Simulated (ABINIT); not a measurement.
**Li2O (Fm-3m): G0W0 in ABINIT against the wavefunction cutoff in GW**

Aim: move the wavefunction cutoff in GW of a G0W0 run on Li2O (Fm-3m) over a wide range.

Main program and level: ABINIT 10.8.3; LDA and many-body steps on it, plane waves.

This is a report of a sequence of runs, with most program output left out.

## (1) The starting structure

Symmetry: Fm-3m, No. 225, cubic system. Conventional cell: a = 4.610 Å, b = 4.610 Å, c = 4.610 Å, α = 90.00°, β = 90.00°, γ = 90.00°. Li has 4 O at 2.00 Å nearest. Nearest to O lie 8 Li at 2.00 Å. Farther neighbours and most contacts between anions are not listed.

The cell and positions come from the Crystallography Open Database and are kept as given unless a step says otherwise.

## (2) Screening, 4×4×4 mesh, 24 bands, screening to 130.6 eV

This step: ABINIT 10.8.3; RPA screening on LDA, plane waves, norm-conserving pseudopotentials.

The RPA dielectric matrix is built and inverted for each q.

run.abi reads:

```
acell 3*1.0 Angstrom
rprim 
  0.000000000000 2.305000000000 2.305000000000
  2.305000000000 0.000000000000 2.305000000000
  2.305000000000 2.305000000000 0.000000000000
ntypat 2
znucl 3 8
natom 3
typat 1 1 2
xred 
  0.250000000000 0.250000000000 0.250000000000
  0.750000000000 0.750000000000 0.750000000000
  0.000000000000 0.000000000000 0.000000000000
pp_dirpath "pseudos"
pseudos "Li.upf, O.upf"
ecut 36
ngkpt 4 4 4
nshiftk 1
shiftk 0 0 0
kptopt 1
chksymbreak 0
istwfk *1
occopt 1
irdwfk 1
optdriver 3
nband 24
ecuteps 4.8
inclvkb 2
awtr 1
symchi 1
ecutwfn 10.8
indata_prefix "in"
outdata_prefix "out"
tmpdata_prefix "tmp"
```

Started as:

```sh
> OMP_NUM_THREADS=1 mpirun -n 4 abinit run.abi > log
```

Run time: 1.5 s. Hardware: 4 MPI ranks of Intel Xeon 6975P-C (Granite Rapids), shared host; peak memory 0.07 GiB; 5.2 s of CPU time.

Numbers from this step:

* ε∞ with local fields, on this mesh, along the program's q direction: 2.945
* the same without local fields: 3.189
* plasma frequency: 25.83 eV
* plane waves in the screening matrix: 65

Local fields lower ε∞ by 8 %. On a Γ-centred mesh this coarse the value itself is usually too large, while a short band sum pulls it down.

## (3) 10.8 Ha

This step: G0W0 on LDA, plane waves, norm-conserving pseudopotentials.

run.abi, as its differences from that of step 2:

```diff
@@ -24,8 +24,17 @@
 irdwfk 1
-optdriver 3
+optdriver 4
 nband 24
+gwcalctyp 0
+ecutsigx 10.8
+symsigma 1
+nkptgw 2
+kptgw 
+  0.0000000000 0.0000000000 0.0000000000
+  0.5000000000 0.5000000000 0.0000000000
+bdgw 
+  4 10
+  5 9
 ecuteps 4.8
-inclvkb 2
-awtr 1
-symchi 1
+irdscr 1
+ppmodel 1
 ecutwfn 10.8
```

Elapsed: 1.7 s, on 4 MPI ranks; peak memory 0.07 GiB; 5.8 s of CPU time.

This step gave:

```
G0W0 gap on the points computed              : 7.045 eV
starting gap on the mesh                     : 4.840 eV
k of the valence top                         : 0, 0, 0
k of the conduction bottom                   : 0.5, 0.5, 0
Z at the valence top                         : 0.799
Z at the conduction bottom                   : 0.858
least direct G0W0 gap on the computed points : 7.569 eV
```

## (4) Screening, 4×4×4 mesh, 24 bands, screening to 130.6 eV

This step: RPA screening on LDA, plane waves, norm-conserving pseudopotentials.

run.abi, as its differences from that of step 3:

```diff
@@ -24,18 +24,9 @@
 irdwfk 1
-optdriver 4
+optdriver 3
 nband 24
-gwcalctyp 0
-ecutsigx 10.8
-symsigma 1
-nkptgw 2
-kptgw 
-  0.0000000000 0.0000000000 0.0000000000
-  0.5000000000 0.5000000000 0.0000000000
-bdgw 
-  4 10
-  5 9
 ecuteps 4.8
-irdscr 1
-ppmodel 1
-ecutwfn 10.8
+inclvkb 2
+awtr 1
+symchi 1
+ecutwfn 18
 indata_prefix "in"
```

The job ended after 1.9 s (4 MPI ranks; peak memory 0.08 GiB; 6.4 s of CPU time).

Numbers from this step:

| Quantity | Value |
| --- | --- |
| ε∞ with local fields, on this mesh, along the program's q direction | 2.849 |
| the same without local fields | 3.085 |
| plasma frequency | 25.97 eV |
| plane waves in the screening matrix | 65 |

## (5) 18 Ha

The self-energy is evaluated for the states that the input lists, and the levels follow from it, in one-shot runs by the linearised quasiparticle equation.

This step: G0W0 on LDA, plane waves, norm-conserving pseudopotentials.

run.abi, as its differences from that of step 4:

```diff
@@ -24,8 +24,17 @@
 irdwfk 1
-optdriver 3
+optdriver 4
 nband 24
+gwcalctyp 0
+ecutsigx 18
+symsigma 1
+nkptgw 2
+kptgw 
+  0.0000000000 0.0000000000 0.0000000000
+  0.5000000000 0.5000000000 0.0000000000
+bdgw 
+  4 10
+  5 9
 ecuteps 4.8
-inclvkb 2
-awtr 1
-symchi 1
+irdscr 1
+ppmodel 1
 ecutwfn 18
```

Elapsed: 1.7 s, on 4 MPI ranks; peak memory 0.08 GiB.

Numbers from this step:

```yaml
g0w0_gap_on_the_points_computed: 7.2 eV
starting_gap_on_the_mesh: 4.840 eV
k_of_the_valence_top: 0, 0, 0
k_of_the_conduction_bottom: 0.5, 0.5, 0
z_at_the_valence_top: 0.792
z_at_the_conduction_bottom: 0.859
least_direct_g0w0_gap_on_the_computed_points: 7.664 eV
```

The gap on the mesh goes from 4.84 eV to 7.20 eV, a correction of +2.36 eV.

## (6) Screening, 4×4×4 mesh, 24 bands, screening to 130.6 eV

This step: RPA screening on LDA, plane waves, norm-conserving pseudopotentials.

run.abi, as its differences from that of step 5:

```diff
@@ -24,18 +24,9 @@
 irdwfk 1
-optdriver 4
+optdriver 3
 nband 24
-gwcalctyp 0
-ecutsigx 18
-symsigma 1
-nkptgw 2
-kptgw 
-  0.0000000000 0.0000000000 0.0000000000
-  0.5000000000 0.5000000000 0.0000000000
-bdgw 
-  4 10
-  5 9
 ecuteps 4.8
-irdscr 1
-ppmodel 1
-ecutwfn 18
+inclvkb 2
+awtr 1
+symchi 1
+ecutwfn 27
 indata_prefix "in"
```

Wall time 1.8 s (4 MPI ranks); peak memory 0.08 GiB.

This step gave:

| Property | Result |
| --- | --- |
| ε∞ with local fields, on this mesh, along the program's q direction | 2.821 |
| the same without local fields | 3.055 |
| plasma frequency | 25.99 eV |
| plane waves in the screening matrix | 65 |

## (7) 27 Ha

This step: G0W0 on LDA, plane waves, norm-conserving pseudopotentials.

run.abi, as its differences from that of step 6:

```diff
@@ -24,8 +24,17 @@
 irdwfk 1
-optdriver 3
+optdriver 4
 nband 24
+gwcalctyp 0
+ecutsigx 27
+symsigma 1
+nkptgw 2
+kptgw 
+  0.0000000000 0.0000000000 0.0000000000
+  0.5000000000 0.5000000000 0.0000000000
+bdgw 
+  4 10
+  5 9
 ecuteps 4.8
-inclvkb 2
-awtr 1
-symchi 1
+irdscr 1
+ppmodel 1
 ecutwfn 27
```

Elapsed: 1.8 s, on 4 MPI ranks; peak memory 0.1 GiB.

Numbers from this step:

```yaml
g0w0_gap_on_the_points_computed: 7.252 eV
starting_gap_on_the_mesh: 4.840 eV
k_of_the_valence_top: 0, 0, 0
k_of_the_conduction_bottom: 0.5, 0.5, 0
least_direct_g0w0_gap_on_the_computed_points: 7.701 eV
```

Against the run before, the gap moves by +0.052 eV.

## (8) Screening, 4×4×4 mesh, 24 bands, screening to 130.6 eV

This step: RPA screening on LDA, plane waves, norm-conserving pseudopotentials.

run.abi, as its differences from that of step 7:

```diff
@@ -24,18 +24,8 @@
 irdwfk 1
-optdriver 4
+optdriver 3
 nband 24
-gwcalctyp 0
-ecutsigx 27
-symsigma 1
-nkptgw 2
-kptgw 
-  0.0000000000 0.0000000000 0.0000000000
-  0.5000000000 0.5000000000 0.0000000000
-bdgw 
-  4 10
-  5 9
 ecuteps 4.8
-irdscr 1
-ppmodel 1
-ecutwfn 27
+inclvkb 2
+awtr 1
+symchi 1
 indata_prefix "in"
```

It took 2.8 s on 4 MPI ranks; peak memory 0.1 GiB.

Numbers from this step:

```
ε∞ with local fields, on this mesh, along the program's q direction : 2.820
the same without local fields                                       : 3.053
plasma frequency                                                    : 25.99 eV
plane waves in the screening matrix                                 : 65
```

## (9) 36 Ha

This step: G0W0 on LDA, plane waves, norm-conserving pseudopotentials.

run.abi, as its differences from that of step 8:

```diff
@@ -24,8 +24,17 @@
 irdwfk 1
-optdriver 3
+optdriver 4
 nband 24
+gwcalctyp 0
+ecutsigx 36
+symsigma 1
+nkptgw 2
+kptgw 
+  0.0000000000 0.0000000000 0.0000000000
+  0.5000000000 0.5000000000 0.0000000000
+bdgw 
+  4 10
+  5 9
 ecuteps 4.8
-inclvkb 2
-awtr 1
-symchi 1
+irdscr 1
+ppmodel 1
 indata_prefix "in"
```

The job ended after 2.1 s (4 MPI ranks; peak memory 0.12 GiB).

This step gave:

```yaml
g0w0_gap_on_the_points_computed: 7.265 eV
starting_gap_on_the_mesh: 4.840 eV
k_of_the_valence_top: 0, 0, 0
k_of_the_conduction_bottom: 0.5, 0.5, 0
least_direct_g0w0_gap_on_the_computed_points: 7.712 eV
```

Against the run before, the gap moves by +0.013 eV.

## (10) Side by side

Times are wall times on 4 MPI ranks of Intel Xeon 6975P-C (Granite Rapids), shared host, good to a factor of about two. A run's time includes the screening step that it read.

```tsv
run	mesh	bands	screening cutoff (eV)	DFT gap (eV)	gap on the mesh (eV)	direct (eV)	ε∞ used	time
10.8 Ha	4×4×4	24	130.6	4.840	7.045	7.569	2.94	3.2 s
18 Ha	4×4×4	24	130.6	4.840	7.200	7.664	2.85	3.6 s
27 Ha	4×4×4	24	130.6	4.840	7.252	7.701	2.82	3.7 s
36 Ha	4×4×4	24	130.6	4.840	7.265	7.712	2.82	4.9 s
```

## (11) Summary of results

| Quantity | Value |
| --- | --- |
| 10.8 Ha | 7.045 eV |
| 18 Ha | 7.200 eV |
| 27 Ha | 7.252 eV |
| 36 Ha | 7.265 eV |
| known limits | not at the basis limit; coarse k mesh |

In words: The setting moved: wavefunction cutoff in GW. From 10.8 Ha to 36 Ha the gap moves by +0.22 eV. The last step still moves it by +0.013 eV. Bands and screening cutoff are coupled, so a series along one setting does not show full convergence. The exchange cutoff follows the wavefunction cutoff here. Bands and cutoff are finite, so the gap is not at the basis limit. The miss can reach some tenths of an eV and take either sign; the mesh is an error of its own. In the G0W0 runs levels were corrected at 2 k points alone, so a gap called «on the mesh» is the least over those, and an edge elsewhere would be missed. The 4×4×4 mesh is coarse for this cell, which bears on the long-range parts of exchange and screening.

[Paths, hosts, dates, memory and timing lines, banners, echoed tables and standing remarks are left out of the program output.]

[Logs are printed without paths, hosts, clocks, repeated set-up lines and the standing remarks that a program may print on its own settings, such as how far it seeks lower states.]

[Runs of the session that timed out or met a known fault of the program may be left out.]

[Hosts, paths, dates, database ids (printed as entryN), source tags and the programs' standing remarks are cut or masked in the printed files.]

[G0W0 gaps are taken among the corrected bands and points alone; a level outside them can change the order at an edge.]

[Where the unnamed code stands beside ABINIT at settings called matched, ABINIT's density can come from a denser mesh and the files from another edition; pairs whose starting gaps differed by over 0.03 eV were left out, so agreement reads better than it is.]
